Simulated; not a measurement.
# Bands by layer and vacuum level of bilayer T-VSe2, part 2 of 3

Aim: the bands that angle-resolved photoemission would see on bilayer T-VSe2, and the vacuum level. The plain 1×1 cell leaves out the charge-density wave that the real sheet forms.

DFT, PBEsol, plane-wave PAW, default files, scalar-relativistic (the session's first sound run).

So far, work function, upper face (eV): step 3 (relaxation) 5.06.

## (4) Bands by layer (continued)

From the Fermi level. Planar mean, electrostatic potential against z:

| z (Å) | planar mean, electrostatic potential (eV) |
| --- | --- |
| 0 | 5.13 |
| 1 | 5.13 |
| 2 | 5.13 |
| 3 | 5.13 |
| 4 | 5.13 |
| 5 | 5.11 |
| 6 | 4.84 |
| 7 | -0.821 |
| 8 | -4.93 |
| 9 | -8.05 |
| 10 | -6.32 |
| 11 | -4.38 |
| 12 | 2.77 |
| 13 | -3.80 |
| 14 | -5.74 |
| 15 | -8.52 |
| 16 | -5.19 |
| 17 | -2.81 |
| 18 | 4.59 |
| 19 | 5.10 |
| 20 | 5.13 |
| 21 | 5.13 |
| 22 | 5.13 |
| 23 | 5.13 |
| 24 | 5.13 |

The intensity has structure finer than the step of the table below, so its rows give means over 1 eV, whole bins alone (the curve runs from -16.6 to 1.38 eV). Peaks (eV: height): Se K-beta valence -2.8: 100.0; Se K-beta valence, E along x -2.8: 94.7; Se K-beta valence, E along y -2.8: 94.7; Se K-beta valence, E along z -2.9: 110; Se L3-N1 -12.8: 99.8.

Shapes are the site's partial DOS without matrix elements, which overweights lines from ligand s bands. Intensity against emission energy less the core level's binding energy, zero at the Fermi level; means over each step; values in % of the unpolarised maximum:

| emission energy less the core level's binding energy (eV) | Se K-beta valence | Se K-beta valence, E along x | Se K-beta valence, E along y | Se K-beta valence, E along z | Se L3-N1 | V L-alpha |
| --- | --- | --- | --- | --- | --- | --- |
| -16 | 1.97 | 1.95 | 1.95 | 2.01 | 5.02 | 0.115 |
| -15 | 2.70 | 2.68 | 2.68 | 2.74 | 14.3 | 0.214 |
| -14 | 3.84 | 3.84 | 3.84 | 3.86 | 42.5 | 1.01 |
| -13 | 4.71 | 4.67 | 4.67 | 4.80 | 89.2 | 8.08 |
| -12 | 4.70 | 4.62 | 4.62 | 4.87 | 47.0 | 3.13 |
| -11 | 5.04 | 4.99 | 4.99 | 5.15 | 11.1 | 0.356 |
| -10 | 6.35 | 6.32 | 6.32 | 6.39 | 4.55 | 0.293 |
| -9 | 8.91 | 8.93 | 8.93 | 8.87 | 2.55 | 0.352 |
| -8 | 14.0 | 14.1 | 14.1 | 13.7 | 1.72 | 0.513 |
| -7 | 25.1 | 25.6 | 25.6 | 24.1 | 1.45 | 1.04 |
| -6 | 48.3 | 49.6 | 49.6 | 45.8 | 2.03 | 8.35 |
| -5 | 74.6 | 76.0 | 76.0 | 71.9 | 3.42 | 21.1 |
| -4 | 89.9 | 87.6 | 87.6 | 94.4 | 3.87 | 30.8 |
| -3 | 98.8 | 93.7 | 93.7 | 109 | 3.78 | 78.1 |
| -2 | 88.9 | 84.0 | 84.0 | 98.6 | 3.22 | 60.0 |
| -1 | 61.4 | 57.8 | 57.8 | 68.4 | 1.78 | 47.1 |
| 0 | 34.7 | 32.4 | 32.4 | 38.8 | 0.973 | 46.5 |

Shapes are the site's partial DOS without matrix elements, which overweights lines from ligand s bands. Emission peaks, by row:

| line | energy (eV) | height (%) |
| --- | --- | --- |
| Se K-beta valence | -2.85 | 100 |
| Se K-beta valence, E along x | -2.85 | 94.75 |
| Se K-beta valence, E along y | -2.85 | 94.75 |
| Se K-beta valence, E along z | -2.9 | 110.4 |
| Se L3-N1 | -12.8 | 100 |
| V L-alpha | -12.65 | 12.63 |
| V L-alpha | -2.55 | 100 |
| V L-alpha | -0.3 | 81.25 |

Table of broadened DOS, unweighted empty DOS by E, zero at the Fermi level; read off at these points:

| E (eV) | broadened DOS, unweighted empty DOS (states/eV/cell) |
| --- | --- |
| -0.925 | 4.1e-5 |
| -0.825 | 2.8e-4 |
| -0.725 | 0.00158 |
| -0.625 | 0.00737 |
| -0.425 | 0.0914 |
| -0.325 | 0.245 |
| -0.225 | 0.551 |
| -0.125 | 1.05 |
| -0.025 | 1.74 |
| 0.075 | 2.53 |
| 0.175 | 3.34 |
| 0.375 | 4.94 |
| 0.475 | 5.76 |
| 0.575 | 6.57 |
| 0.675 | 7.29 |
| 0.775 | 7.83 |
| 0.875 | 8.13 |
| 0.975 | 8.12 |
| 1.175 | 7.14 |
| 1.275 | 6.27 |
| 1.375 | 5.27 |
| 1.475 | 4.25 |

The spectra weight each projected shell by its atomic cross section (Dirac–Hartree–Slater) and angular factor, for unpolarised light with the analyser at 90° from the beam. Broadening, on top of any smearing of the DOS itself: a Gaussian of 0.15 eV and a Lorentzian of 0.2 eV plus 0 times the binding energy (full widths), Fermi edge at 300 K. Each atom is damped by exp[−depth/(λ cos θ)], θ = 0° from the normal, λ from the universal curve. Curves are cut 10 eV under the photon energy, above any shell that the free atom's threshold puts out of reach, or at the lower edge of the window: 11.2 eV at 21.2 eV, 16.6 eV at 60 eV, 16.6 eV at 1486.7 eV, 16.6 eV at 2150 eV and 16.6 eV at 9251.7 eV. A star in tables and legends marks shells that hold the states left over by the projection (1.1 % of the filled ones), a stand-in for orbitals that the files don't project on. Dipole terms alone, which is rough above 3 keV; no background, satellites or final-state effects.

How the area divides among the shells (%):

| shell | 21.2 eV | 60 eV | 1486.7 eV | 2150 eV | 9251.7 eV |
| --- | --- | --- | --- | --- | --- |
| Se 4s | 0.0 | 7.7 | 39.4 | 44.6 | 70.6 |
| Se 4p | 77.1 | 5.9 | 54.9 | 51.8 | 27.7 |
| V 4s | 0.1 | 0.5 | 1.2 | 1.3 | 1.5 |
| V 3d | 22.8 | 85.9 | 4.3 | 2.3 | 0.2 |

Cross sections used, in Mb an electron:

| shell | 21.2 eV | 60 eV | 1486.7 eV | 2150 eV | 9251.7 eV |
| --- | --- | --- | --- | --- | --- |
| Se 4s | - | 0.091 | 0.0011 | 5.4e-4 | 2.4e-5 |
| Se 4p | 2.0 | 0.044 | 6.9e-4 | 2.9e-4 | 4.9e-6 |
| V 4s | 0.075 | 0.045 | 2.5e-4 | 1.2e-4 | 3.8e-6 |
| V 3d | 2.0 | 1.3 | 1.4e-4 | 3.3e-5 | 6.8e-8 |

Regions along c: top from 14.2 to 20.5 Å, middle from 10.0 to 14.2 Å.

States with weight above 0.08 nearest the zero at K of the zone, within the window kept, -6.1 to 2.4 eV (levels that the program groups as degenerate share a row):

| E (eV) | weight, total | weight, top | weight, middle | spin |
| --- | --- | --- | --- | --- |
| 0.38 | 1.00 | 0.46 | 0.07 | up |
| 0.38 | 1.00 | 0.47 | 0.07 | up |
| 0.44 | 2.00 | 0.90 | 0.20 | up |
| 0.75 | 2.00 | 0.90 | 0.20 | up |
| 0.96 | 2.00 | 0.90 | 0.21 | down |
| 0.96 | 1.00 | 0.46 | 0.07 | down |
| 0.97 | 1.00 | 0.46 | 0.07 | down |
| 1.26 | 2.00 | 0.91 | 0.17 | down |
| 2.09 | 2.00 | 0.87 | 0.27 | up |
| 2.36 | 2.00 | 0.87 | 0.25 | down |

States with weight above 0.08 nearest the zero at Γ of the zone, within the window kept, -6.1 to 2.4 eV (levels that the program groups as degenerate share a row):

| E (eV) | weight, total | weight, top | weight, middle | spin |
| --- | --- | --- | --- | --- |
| -0.43 | 2.00 | 0.92 | 0.16 | up |
| -0.42 | 2.00 | 0.92 | 0.15 | up |
| -0.25 | 1.00 | 0.42 | 0.15 | up |
| 0.14 | 2.00 | 0.92 | 0.17 | down |
| 0.15 | 2.00 | 0.92 | 0.15 | down |
| 0.27 | 1.00 | 0.42 | 0.16 | down |
| 0.55 | 2.00 | 0.52 | 0.96 | down |
| 0.56 | 1.00 | 0.28 | 0.43 | up |
| 0.59 | 2.00 | 0.51 | 0.97 | up |
| 0.78 | 2.00 | 0.57 | 0.86 | down |

The largest force component on a free atom is 0.100 eV/Å. The relaxation held a dispersion term that this run leaves out, so the two needn't agree; the term doesn't enter the levels. The work function differs by 0.06 eV from that of the relaxation's coarser mesh, a measure of the mesh error. At the Fermi level the DOS is 3.22 states/eV a cell, and on the broadened curves V 3d holds 76 % of the total there.

## (5) Core holes

System of this step: VSe2. The cell holds 24 atoms: 16 Se and 8 V. Cell: a = 6.710 Å, b = 6.710 Å, c = 24.201 Å, α = 90.0°, β = 90.0°, γ = 120.0°. It derives from VSe2. How the cell was made: sheets cut from a layered crystal; 2 sheets. Regions: L1, 4 atoms (4 Se); L2, 4 atoms (4 V); L3, 4 atoms (4 Se); rest, 12 atoms (8 Se and 4 V). Vacuum lies along c.

Core levels are what XPS measures. Each chosen atom gets a core hole in a self-consistent pass of its own, in a cell repeated 2×2×1 to part the hole from its images.

input.yaml

```yaml
crystal:
  lattice:
    - [6.7100000004, 0.0, 0.0]
    - [-3.3550000002, 5.8110304597, 0.0]
    - [0.0, 0.0, 24.201]
  atoms:
    - { symbol: Se, position: [0.1666666667, 0.3333333333, 0.6805014019] }
    - { symbol: Se, position: [0.1666666667, 0.8333333333, 0.6805014019] }
    - { symbol: Se, position: [0.6666666667, 0.3333333333, 0.6805014019] }
    - { symbol: Se, position: [0.6666666667, 0.8333333333, 0.6805014019] }
    - { symbol: V, position: [0.0, 0.0, 0.6166225965], spin: 2.0 }
    - { symbol: V, position: [0.0, 0.5, 0.6166225965], spin: 2.0 }
    - { symbol: V, position: [0.5, 0.0, 0.6166225965], spin: 2.0 }
    - { symbol: V, position: [0.5, 0.5, 0.6166225965], spin: 2.0 }
    - { symbol: Se, position: [0.3333333333, 0.1666666667, 0.5536621722] }
    - { symbol: Se, position: [0.3333333333, 0.6666666667, 0.5536621722] }
    - { symbol: Se, position: [0.8333333333, 0.1666666667, 0.5536621722] }
    - { symbol: Se, position: [0.8333333333, 0.6666666667, 0.5536621722] }
    - { symbol: Se, position: [0.1666666667, 0.3333333333, 0.4463378278] }
    - { symbol: Se, position: [0.1666666667, 0.8333333333, 0.4463378278] }
    - { symbol: Se, position: [0.6666666667, 0.3333333333, 0.4463378278] }
    - { symbol: Se, position: [0.6666666667, 0.8333333333, 0.4463378278] }
    - { symbol: V, position: [0.0, 0.0, 0.3833774035], spin: 2.0 }
    - { symbol: V, position: [0.0, 0.5, 0.3833774035], spin: 2.0 }
    - { symbol: V, position: [0.5, 0.0, 0.3833774035], spin: 2.0 }
    - { symbol: V, position: [0.5, 0.5, 0.3833774035], spin: 2.0 }
    - { symbol: Se, position: [0.3333333333, 0.1666666667, 0.3194985981] }
    - { symbol: Se, position: [0.3333333333, 0.6666666667, 0.3194985981] }
    - { symbol: Se, position: [0.8333333333, 0.1666666667, 0.3194985981] }
    - { symbol: Se, position: [0.8333333333, 0.6666666667, 0.3194985981] }
magnetization:
  spin_polarized: true
kpoints:
  mp_grid: { grid: [6, 6, 1] }
scf:
  occupations: { method: fermi_dirac, width: 0.02 }
  n_extra_bands: 8
hamiltonian:
  xc: pbesol
  pseudopotentials: { kind: paw }
output:
  forces: true
  write_potential: true
  volumetric_format: []
  core_levels: { shells: { Se: "3d", V: "2p" }, counted_from: fermi_level }
```

Run with:

```bash
dft run input.yaml --threads 4 --pin off --max-ram 14336MiB --backend cpu --events-out ev --progress --plain --runs-dir out
```

The job ended after 12 min (4 threads of Arm Neoverse V1, shared host; peak memory 4.9 GiB).

The run ended with an error after its SCF loop had closed; no result of it is taken.

The program's message: “Error: core levels: 1 of 3 not solved. The first is V 4 2p: beside the hole the other atoms' moments, 3.78 μ_B in the run without it, are gone or turned over by 2.23, a larger change than a hole cause …”

## (6) With LDA

This step: DFT, LDA, plane-wave PAW, default files, scalar-relativistic.

System of this step: VSe2. The cell holds 6 atoms: 4 Se and 2 V. Cell: a = 3.355 Å, b = 3.355 Å, c = 24.201 Å, α = 90.0°, β = 90.0°, γ = 120.0°. It derives from VSe2. How the cell was made: sheets cut from a layered crystal; 2 sheets. Regions: L1, 1 atom (1 Se); L2, 1 atom (1 V); L3, 1 atom (1 Se); rest, 3 atoms (2 Se and 1 V). Vacuum lies along c.

The run is repeated with LDA on the same cell, to see how much the levels hang on the functional.

input.yaml

```yaml
crystal:
  lattice:
    - [3.3550000002, 0.0, 0.0]
    - [-1.6775000001, 2.9055152298, 0.0]
    - [0.0, 0.0, 24.201]
  atoms:
    - { symbol: Se, position: [0.3333333333, 0.6666666667, 0.6805014019] }
    - { symbol: V, position: [0.0, 0.0, 0.6166225965], spin: 2.0 }
    - { symbol: Se, position: [0.6666666667, 0.3333333333, 0.5536621722] }
    - { symbol: Se, position: [0.3333333333, 0.6666666667, 0.4463378278] }
    - { symbol: V, position: [0.0, 0.0, 0.3833774035], spin: 2.0 }
    - { symbol: Se, position: [0.6666666667, 0.3333333333, 0.3194985981] }
magnetization:
  spin_polarized: true
kpoints:
  mp_grid: { grid: [12, 12, 1] }
scf:
  occupations: { method: fermi_dirac, width: 0.02 }
  n_extra_bands: 8
hamiltonian:
  xc: lda
  pseudopotentials: { kind: paw }
output:
  forces: true
  write_potential: true
  volumetric_format: []
  eigenstates:
    kpoints:
      - [0.33333333, 0.33333333, 0.0]
      - [0.31666667, 0.31666667, 0.0]
      - [0.3, 0.3, 0.0]
      - [0.28333333, 0.28333333, 0.0]
      - [0.26666667, 0.26666667, 0.0]
      - [0.25, 0.25, 0.0]
      # [... 40 more points ...]
      - [0.36666667, 0.26666667, 0.0]
      - [0.35, 0.3, 0.0]
    e_range: [-8.0, 6.0]
    unfold:
      supercell_matrix: [[1, 0, 0], [0, 1, 0], [0, 0, 1]]
      layers:
        axis: 3
        edges: [0.154216, 0.414857, 0.414957, 0.585042, 0.585142, 0.845784]
```

Elapsed: 22 s, on 4 threads; peak memory 0.92 GiB.

Numbers from this step:

```
free energy               : -27258.0391 eV
energy at zero smearing   : -27258.0371 eV
smearing term TS          : 0.004012 eV
Fermi energy              : 2.691 eV
magnetization             : 0.9233 μB
absolute magnetization    : 1.131 μB
site moments              : -0.01931, 0.4234, -0.01314, -0.01314, 0.4234, -0.01931 μB
work function, upper face : 5.362 eV
work function, lower face : 5.362 eV
```

A(k,E), total, spin up over k along the path and E. Zero: Fermi level.

Ten even steps from '0' (0.0 eV⁻¹) to '9' (6.6 eV⁻¹), each cell a mean:
```
122112124442114434433444443221
432223553210000232222100124444
122332111100000112110000001111
112223333432123444433333322211
888766666567986555666655567888
556553222234443211111222234555
001123444458985443211111232100
000000123586468754444555310000
000001334642223445665444200000
000124346521011443223333431000
123433654334343353332111254321
775466444457875445345666556677
556764342332113323323344566655
234532432210000223421222223432
243125432100000023453100001242
754443211221112211233222222357
655542210000000001233222222346
111100011110001121002311123421
000000000011211000000134431000
000000000000000000000000000000
000000000000000000000000000000
000000000000000000000000000000
```
Columns: k along the path (Å⁻¹) from 0 to 2.95; rows upwards: E (eV) from -7.7 to 2.87.

Peaks of A(k,E) at the labelled points: for each region the eleven nearest the zero at most, each over 6 % of that point's highest, and the highest may be left out; weight and spread sum the levels within three half widths or 0.3 eV, so near peaks share levels. Peaks of the spectral function, the first 40 of 80 rows:

| point | weight on | E (eV) | A (1/eV) | weight near the peak | rms spread of levels (eV) |
| --- | --- | --- | --- | --- | --- |
| K | total | -4.98 | 13.51 | 6 | 0.027 |
| K | total | -4.48 | 13.35 | 6 | 0.037 |
| K | total | -3.54 | 5.58 | 2 | 0.012 |
| K | total | -2.88 | 12.31 | 10 | 0.199 |
| K | total | -2.54 | 9.922 | 9 | 0.189 |
| K | total | 0.5 | 10.41 | 10 | 0.181 |
| K | total | 0.86 | 14.66 | 12 | 0.24 |
| K | total | 2.14 | 6.01 | 4 | 0.113 |
| K | total | 2.32 | 5.937 | 4 | 0.113 |
| K | top | -4.96 | 2.446 | 1.881 | 0.234 |
| K | top | -4.48 | 5.361 | 2.537 | 0.036 |
| K | top | -3.54 | 2.059 | 0.764 | 0.012 |
| K | top | -2.86 | 3.978 | 3.379 | 0.195 |
| K | top | -2.54 | 3.691 | 3.144 | 0.186 |
| K | top | 0.5 | 4.737 | 4.556 | 0.181 |
| K | top | 0.86 | 6.66 | 5.465 | 0.24 |
| K | top | 2.14 | 2.614 | 1.74 | 0.113 |
| K | top | 2.32 | 2.588 | 1.74 | 0.113 |
| K | middle | -4.98 | 8.624 | 4.104 | 0.027 |
| K | middle | -4.48 | 2.623 | 0.925 | 0.037 |
| K | middle | -3.54 | 1.461 | 0.471 | 0.012 |
| K | middle | -2.92 | 4.466 | 2.761 | 0.145 |
| K | middle | -2.56 | 2.545 | 3.238 | 0.193 |
| K | middle | 0.52 | 0.934 | 0.885 | 0.177 |
| K | middle | 0.86 | 1.338 | 1.066 | 0.237 |
| K | middle | 2.14 | 0.78 | 0.518 | 0.113 |
| Γ | total | -5.96 | 4.216 | 2 | 0.028 |
| Γ | total | -4.7 | 4.17 | 2 | 0.039 |
| Γ | total | -2.5 | 16.85 | 10 | 0.085 |
| Γ | total | -0.92 | 5.155 | 2 | 0.042 |
| Γ | total | -0.3 | 11.62 | 9 | 0.184 |
| Γ | total | 0.06 | 12.77 | 10 | 0.2 |
| Γ | total | 0.62 | 15.07 | 11 | 0.191 |
| Γ | total | 0.78 | 14.33 | 10 | 0.122 |
| Γ | top | -5.96 | 1.249 | 0.586 | 0.028 |
| Γ | top | -4.7 | 1.736 | 0.839 | 0.039 |
| Γ | top | -2.5 | 6.434 | 3.819 | 0.085 |
| Γ | top | -0.92 | 2.005 | 0.762 | 0.042 |
| Γ | top | -0.32 | 5.193 | 4.107 | 0.184 |
| Γ | top | 0.06 | 5.573 | 4.528 | 0.2 |

From the Fermi level. Planar mean, electrostatic potential against z:

| z (Å) | planar mean, electrostatic potential (eV) |
| --- | --- |
| 0 | 5.36 |
| 1 | 5.36 |
| 2 | 5.36 |
| 3 | 5.36 |
| 4 | 5.36 |
| 5 | 5.35 |
| 6 | 5.07 |
| 7 | -0.638 |
| 8 | -4.82 |
| 9 | -7.89 |
| 10 | -6.14 |
| 11 | -4.28 |
| 12 | 2.95 |
| 13 | -3.70 |
| 14 | -5.58 |
| 15 | -8.38 |
| 16 | -5.05 |
| 17 | -2.67 |
| 18 | 4.81 |
| 19 | 5.33 |
| 20 | 5.36 |
| 21 | 5.36 |
| 22 | 5.36 |
| 23 | 5.36 |
| 24 | 5.36 |

Levels are drawn here with a half width of 0.15 eV, so heights of A(k,E) don't compare between steps with other widths.

The two runs compared:

| quantity | this run | base run | difference |
| --- | --- | --- | --- |
| work function, upper face (eV) | 5.3615 | 5.1282 | 0.233 |
| work function, lower face (eV) | 5.3615 | 5.1282 | 0.233 |

One result that differs is the work function, upper face, 5.36 eV against 5.13 eV.

The cell carries a net spin moment of 0.92 μB and an absolute one of 1.13 μB.

(Part 2 of 3 ends here.)

[Logs are printed without paths, hosts, clocks, repeated set-up lines and the standing remarks that a program may print on its own settings, such as how far it seeks lower states.]

[Hosts, paths, dates, database ids (printed as entryN), source tags and the programs' standing remarks are cut or masked in the printed files.]

[Maps of the electrostatic potential energy from the program leave out the sawtooth potential of an applied field or a dipole correction, so their vacuum need not be flat; work functions include it.]
